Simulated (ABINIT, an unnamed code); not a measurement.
# TlCl (Fm-3m): one start, several treatments of the self-energy, part 2 of 2

Wanted: the gap of TlCl (Fm-3m) under several approximations.

ABINIT 10.8.3; LDA and many-body steps on it, plane waves. Known limits of the many-body steps: not at the basis limit; exchange with frozen shells missing; no spin-orbit coupling.

So far. Step 5 (G0W0, Hybertsen-Louie plasmon pole): Against G0W0 in ABINIT (4×4×4 mesh, 91 bands, screening to 141.5 eV, Godby-Needs plasmon pole), the gap moves by +0.049 eV. Step 6 (G0W0, Engel-Farid plasmon pole): Against G0W0 in ABINIT (4×4×4 mesh, 91 bands, screening to 141.5 eV, Godby-Needs plasmon pole), the gap moves by +0.085 eV.

## Step 7: One-shot COHSEX

This step: one-shot COHSEX on LDA, plane waves, norm-conserving pseudopotentials.

The input, run.abi:

```
acell 3*1.0 Angstrom
rprim 
  0.000000000000 3.219550764400 3.219550764400
  3.219550764400 0.000000000000 3.219550764400
  3.219550764400 3.219550764400 0.000000000000
ntypat 2
znucl 81 17
natom 2
typat 1 2
xred 
  0.000000000000 0.000000000000 0.000000000000
  0.500000000000 0.500000000000 0.500000000000
pp_dirpath "pseudos"
pseudos "Tl.upf, Cl.upf"
ecut 27
ngkpt 4 4 4
nshiftk 1
shiftk 0 0 0
kptopt 1
chksymbreak 0
istwfk *1
occopt 1
irdwfk 1
optdriver 4
nband 91
gwcalctyp 7
ecutsigx 27
symsigma 1
nkptgw 2
kptgw 
  0.5000000000 0.0000000000 0.0000000000
  0.0000000000 0.0000000000 0.0000000000
bdgw 
  8 13
  8 13
ecuteps 5.2
irdscr 1
indata_prefix "in"
outdata_prefix "out"
tmpdata_prefix "tmp"
```

On the command line:

```
$ OMP_NUM_THREADS=1 mpirun -n 4 abinit run.abi > log
```

Log:

```text
.Version 10.8.3 of ABINIT. v10.8.2 released Aug 2026.

 Symmetries : space group Fm -3 m (#225); Bravais cF (face-center cubic)
[... echo of the input left out ...]
== DATASET  1 ==================================================================
-   mpi_nproc: 4, omp_nthreads: 1 (-1 if OMP is not activated)

--- !DatasetInfo
iteration_state: {dtset: 1, }
dimensions: {natom: 2, nkpt: 8, mband: 91, nsppol: 1, nspinor: 1, nspden: 1, mpw: 3042, }
cutoff_energies: {ecut:  27.0, pawecutdg:  -1.0, }
[...]
Band     E0 <VxcDFT>   SigX SigC(E0)      Z dSigC/dE  Sig(E)    E-E0       E
[...]
12   7.496 -10.428  -6.253  -3.978   1.000   0.000 -10.231   0.197   7.693
       13   7.496 -10.428  -6.253  -3.978   1.000   0.000 -10.231   0.197   7.693

== END DATASET(S) ==============================================================
================================================================================

 -outvars: echo values of variables after computation  --------
           etotal      0.0000000000E+00
            nband          91
             nkpt           8
          spgroup         225
 [... the other variables as echoed above ...]

 Calculation completed.
```

This step gave:

- quasiparticle gap on the points computed: 5.339 eV
- starting gap on the mesh: 2.175 eV
- k of the valence top: 0.5, 0, 0
- k of the conduction bottom: 0.5, 0, 0
- least direct quasiparticle gap on the computed points: 5.339 eV

Against G0W0 in ABINIT (4×4×4 mesh, 91 bands, screening to 141.5 eV, Godby-Needs plasmon pole), the gap moves by +1.541 eV.

## Step 8: One-shot Hartree-Fock

This step: one-shot Hartree-Fock on LDA, plane waves, norm-conserving pseudopotentials.

run.abi, as its differences from that of step 7:

```diff
@@ -24,4 +24,4 @@
 optdriver 4
-nband 91
-gwcalctyp 7
+nband 14
+gwcalctyp 5
 ecutsigx 27
@@ -35,4 +35,4 @@
   8 13
-ecuteps 5.2
-irdscr 1
+ixc_sigma 40
+fftgw 31
 indata_prefix "in"
```

Log:

```text
.Version 10.8.3 of ABINIT. v10.8.2 released Aug 2026.

 Symmetries : space group Fm -3 m (#225); Bravais cF (face-center cubic)
[... echo of the input left out ...]
== DATASET  1 ==================================================================
-   mpi_nproc: 4, omp_nthreads: 1 (-1 if OMP is not activated)

--- !DatasetInfo
iteration_state: {dtset: 1, }
dimensions: {natom: 2, nkpt: 8, mband: 14, nsppol: 1, nspinor: 1, nspden: 1, mpw: 3042, }
cutoff_energies: {ecut:  27.0, pawecutdg:  -1.0, }
[...]
Band     E0 <VxcDFT>   SigX SigC(E0)      Z dSigC/dE  Sig(E)    E-E0       E
[...]
12   7.496 -10.428  -6.253   0.000   1.000   0.000  -6.253   4.175  11.671
       13   7.496 -10.428  -6.253   0.000   1.000   0.000  -6.253   4.175  11.671

== END DATASET(S) ==============================================================
================================================================================

 -outvars: echo values of variables after computation  --------
           etotal      0.0000000000E+00
            nband          14
             nkpt           8
          spgroup         225
 [... the other variables as echoed above ...]

 Calculation completed.
```

This step gave:

```
quasiparticle gap on the points computed              : 8.363 eV
starting gap on the mesh                              : 2.175 eV
k of the valence top                                  : 0.5, 0, 0
k of the conduction bottom                            : 0.5, 0, 0
least direct quasiparticle gap on the computed points : 8.363 eV
```

Against G0W0 in ABINIT (4×4×4 mesh, 91 bands, screening to 141.5 eV, Godby-Needs plasmon pole), the gap moves by +4.565 eV.

## Step 9: Screening, 4×4×4 mesh, 91 bands, screening to 141.5 eV

This step: RPA screening on LDA, plane waves, norm-conserving pseudopotentials.

run.abi, as its differences from that of step 8:

```diff
@@ -23,16 +23,14 @@
 irdwfk 1
-optdriver 4
-nband 14
-gwcalctyp 5
-ecutsigx 27
-symsigma 1
-nkptgw 2
-kptgw 
-  0.5000000000 0.0000000000 0.0000000000
-  0.0000000000 0.0000000000 0.0000000000
-bdgw 
-  8 13
-  8 13
-ixc_sigma 40
-fftgw 31
+optdriver 3
+nband 91
+ecuteps 5.2
+inclvkb 2
+awtr 1
+symchi 1
+gwcalctyp 2
+nfreqre 16
+freqremax 40 eV
+nfreqim 8
+spmeth 1
+nomegasf 120
 indata_prefix "in"
```

Log:

```text
.Version 10.8.3 of ABINIT. v10.8.2 released Aug 2026.

 Symmetries : space group Fm -3 m (#225); Bravais cF (face-center cubic)
[... echo of the input left out ...]
== DATASET  1 ==================================================================
-   mpi_nproc: 4, omp_nthreads: 1 (-1 if OMP is not activated)

--- !DatasetInfo
iteration_state: {dtset: 1, }
dimensions: {natom: 2, nkpt: 8, mband: 91, nsppol: 1, nspinor: 1, nspden: 1, mpw: 3042, }
cutoff_energies: {ecut:  27.0, pawecutdg:  -1.0, }
electrons: {nelect:   2.00000000E+01, charge:   0.00000000E+00, occopt:   1.00000000E+00, tsmear:   1.00000000E-02, }

 SCREENING: Calculation of the susceptibility and dielectric matrices

 Based on a program developped by R.W. Godby, V. Olevano, G. Onida, and L. Reining.
 Incorporated in ABINIT by V. Olevano, G.-M. Rignanese, and M. Torrent.
.Using double precision arithmetic ; gwpc =  8

[... cell and pseudopotentials left out ...]
--------------------------------------------------------------------------------

 ==== K-mesh for the wavefunctions ====
 Number of points in the irreducible wedge :     8
[... list of points left out ...]
 Together with 48 symmetry operations and time-reversal symmetry
 yields    64 points in the full Brillouin Zone.

 ==== Q-mesh for the screening function ====
 Number of points in the irreducible wedge :     8
[... list of points left out ...]
 Together with 48 symmetry operations and time-reversal symmetry
 yields    64 points in the full Brillouin Zone.

 setmesh: FFT mesh size selected  =    30x   30x   30
          total number of points  =        27000

 vcoul_init : cutoff-mode = AUXILIARY_FUNCTION
 q-points for optical limit:   1
     1)      0.000010    0.000020    0.000030

- screening: taking advantage of time-reversal symmetry
- Maximum band index for partially occupied states nbvw = 10
- Remaining bands to be divided among processors   nbcw = 81
- Number of bands treated by each node ~20

 Number of electrons calculated from density =   20.0000; Expected =   20.0000
 average of density, n =  0.044404
 r_s =    1.7519
 omega_plasma =   20.3266 [eV]

 calculating chi0 at frequencies [eV] :
  1    0.000000E+00    0.000000E+00
  2    2.666667E+00    0.000000E+00
  3    5.333333E+00    0.000000E+00
[...]
23    0.000000E+00    5.176827E+01
 24    0.000000E+00    7.289029E+01

--------------------------------------------------------------------------------
  q-point number  1        q = ( 0.000000, 0.000000, 0.000000) [r.l.u.]
--------------------------------------------------------------------------------
[... chi0 elements left out ...]
  [... further frequencies ...]

 No. of calculated frequencies >  15, stop printing
 For q-point:  0.000010 0.000020 0.000030
  dielectric constant =   4.5484
  dielectric constant without local fields =   5.5815

  Average fulfillment of the sum rule on Im[epsilon] for q-point    1 :     79.62  [%]
[... wings left out ...]
  q-point number  2        q = ( 0.250000, 0.000000, 0.000000) [r.l.u.]
--------------------------------------------------------------------------------
[... chi0 elements left out ...]
  [... further frequencies ...]

 No. of calculated frequencies >  15, stop printing
  Average fulfillment of the sum rule on Im[epsilon] for q-point    2 :    107.49  [%]

 [... 6 further q-points ...]
```

This step gave:

```yaml
eps_infinity_with_local_fields_on_this_mesh_along_the_program_s_q_direction: 4.548
the_same_without_local_fields: 5.582
plasma_frequency: 20.33 eV
plane_waves_in_the_screening_matrix: 259
```

## Step 10: G0W0, contour deformation

This step: G0W0 on LDA, plane waves, norm-conserving pseudopotentials.

run.abi, as its differences from that of step 9:

```diff
@@ -23,14 +23,16 @@
 irdwfk 1
-optdriver 3
+optdriver 4
 nband 91
+gwcalctyp 2
+ecutsigx 27
+symsigma 1
+nkptgw 2
+kptgw 
+  0.5000000000 0.0000000000 0.0000000000
+  0.0000000000 0.0000000000 0.0000000000
+bdgw 
+  8 13
+  8 13
 ecuteps 5.2
-inclvkb 2
-awtr 1
-symchi 1
-gwcalctyp 2
-nfreqre 16
-freqremax 40 eV
-nfreqim 8
-spmeth 1
-nomegasf 120
+irdscr 1
 indata_prefix "in"
```

Log:

```text
.Version 10.8.3 of ABINIT. v10.8.2 released Aug 2026.

 Symmetries : space group Fm -3 m (#225); Bravais cF (face-center cubic)
[... echo of the input left out ...]
== DATASET  1 ==================================================================
-   mpi_nproc: 4, omp_nthreads: 1 (-1 if OMP is not activated)

--- !DatasetInfo
iteration_state: {dtset: 1, }
dimensions: {natom: 2, nkpt: 8, mband: 91, nsppol: 1, nspinor: 1, nspden: 1, mpw: 3042, }
cutoff_energies: {ecut:  27.0, pawecutdg:  -1.0, }
[...]
Band     E0 <VxcDFT>   SigX SigC(E0)      Z dSigC/dE  Sig(E)    E-E0       E
[...]
13   7.496 -10.428  -6.253  -3.184   0.749  -0.335  -9.686   0.742   8.238
       13   0.000   0.000   0.000  -0.021   0.000   0.000  -0.015  -0.015  -0.015

== END DATASET(S) ==============================================================
================================================================================

 -outvars: echo values of variables after computation  --------
           etotal      0.0000000000E+00
            nband          91
             nkpt           8
          spgroup         225
 [... the other variables as echoed above ...]

 Calculation completed.
```

Numbers from this step:

| Property | Result |
| --- | --- |
| G0W0 gap on the points computed | 3.823 eV |
| starting gap on the mesh | 2.175 eV |
| k of the valence top | 0.5, 0, 0 |
| k of the conduction bottom | 0.5, 0, 0 |
| least direct G0W0 gap on the computed points | 3.823 eV |

Against G0W0 in ABINIT (4×4×4 mesh, 91 bands, screening to 141.5 eV, Godby-Needs plasmon pole), the gap moves by +0.025 eV.

## Step 11: The runs together

| run | mesh | bands | screening cutoff (eV) | DFT gap (eV) | gap on the mesh (eV) | direct (eV) | ε∞ used |
| --- | --- | --- | --- | --- | --- | --- | --- |
| G0W0, Godby-Needs plasmon pole | 4×4×4 | 91 | 141.5 | 2.175 | 3.798 | 3.798 | 4.52 |
| G0W0, Hybertsen-Louie plasmon pole | 4×4×4 | 91 | 141.5 | 2.175 | 3.847 | 3.847 | 4.52 |
| G0W0, Engel-Farid plasmon pole | 4×4×4 | 91 | 141.5 | 2.175 | 3.883 | 3.883 | 4.52 |
| one-shot COHSEX | 4×4×4 | 91 | 141.5 | 2.175 | 5.339 | 5.339 | 4.52 |
| one-shot Hartree-Fock | 4×4×4 | - | - | 2.175 | 8.363 | 8.363 | - |
| G0W0, contour deformation | 4×4×4 | 91 | 141.5 | 2.175 | 3.823 | 3.823 | 4.55 |

## Step 12: Outcome

| Item | Value |
| --- | --- |
| G0W0, Godby-Needs plasmon pole | 3.798 eV |
| G0W0, Hybertsen-Louie plasmon pole | 3.847 eV |
| G0W0, Engel-Farid plasmon pole | 3.883 eV |
| one-shot COHSEX | 5.339 eV |
| one-shot Hartree-Fock | 8.363 eV |
| G0W0, contour deformation | 3.823 eV |
| known limits | not at the basis limit; exchange with frozen shells missing; no spin-orbit coupling |

G0W0, Hybertsen-Louie plasmon pole: +0.049 eV against G0W0, Godby-Needs plasmon pole. G0W0, Engel-Farid plasmon pole: +0.085 eV against G0W0, Godby-Needs plasmon pole. One-shot COHSEX: +1.541 eV against G0W0, Godby-Needs plasmon pole. One-shot Hartree-Fock: +4.565 eV against G0W0, Godby-Needs plasmon pole. G0W0, contour deformation: +0.025 eV against G0W0, Godby-Needs plasmon pole. Bare exchange alone opens the gap to 8.36 eV; against G0W0, correlation takes back 4.56 eV. Static COHSEX lies above G0W0: it lacks the factor Z and overstates the Coulomb hole of the filled states. Bands and cutoff are finite, so the gap is not at the basis limit. The miss can reach some tenths of an eV and take either sign; the mesh is an error of its own. In the G0W0 runs levels were corrected at 2 k points alone, so a gap called «on the mesh» is the least over those, and an edge elsewhere would be missed. Where an edge is built on 6p states of lead, bismuth or thallium, scalar-relativistic gaps usually stand too wide, by a few tenths to over one eV. The norm-conserving file of at least one element keeps a d shell over frozen s and p shells of the same row. Exchange with those shells is missing from the self-energy, an error of 0.3 to 0.9 eV in cases checked, whose sign depends on which edge lies on those atoms. The many-body steps are scalar-relativistic: spin-orbit coupling is not in them.

[Paths, hosts, dates, memory and timing lines, banners, echoed tables and standing remarks are left out of the program output.]

[Logs are printed without paths, hosts, clocks, repeated set-up lines and the standing remarks that a program may print on its own settings, such as how far it seeks lower states.]

[Runs of the session that timed out or met a known fault of the program may be left out.]

[Hosts, paths, dates, database ids (printed as entryN), source tags and the programs' standing remarks are cut or masked in the printed files.]

[G0W0 gaps are taken among the corrected bands and points alone; a level outside them can change the order at an edge.]

[Where the unnamed code stands beside ABINIT at settings called matched, ABINIT's density can come from a denser mesh and the files from another edition; pairs whose starting gaps differed by over 0.03 eV were left out, so agreement reads better than it is.]
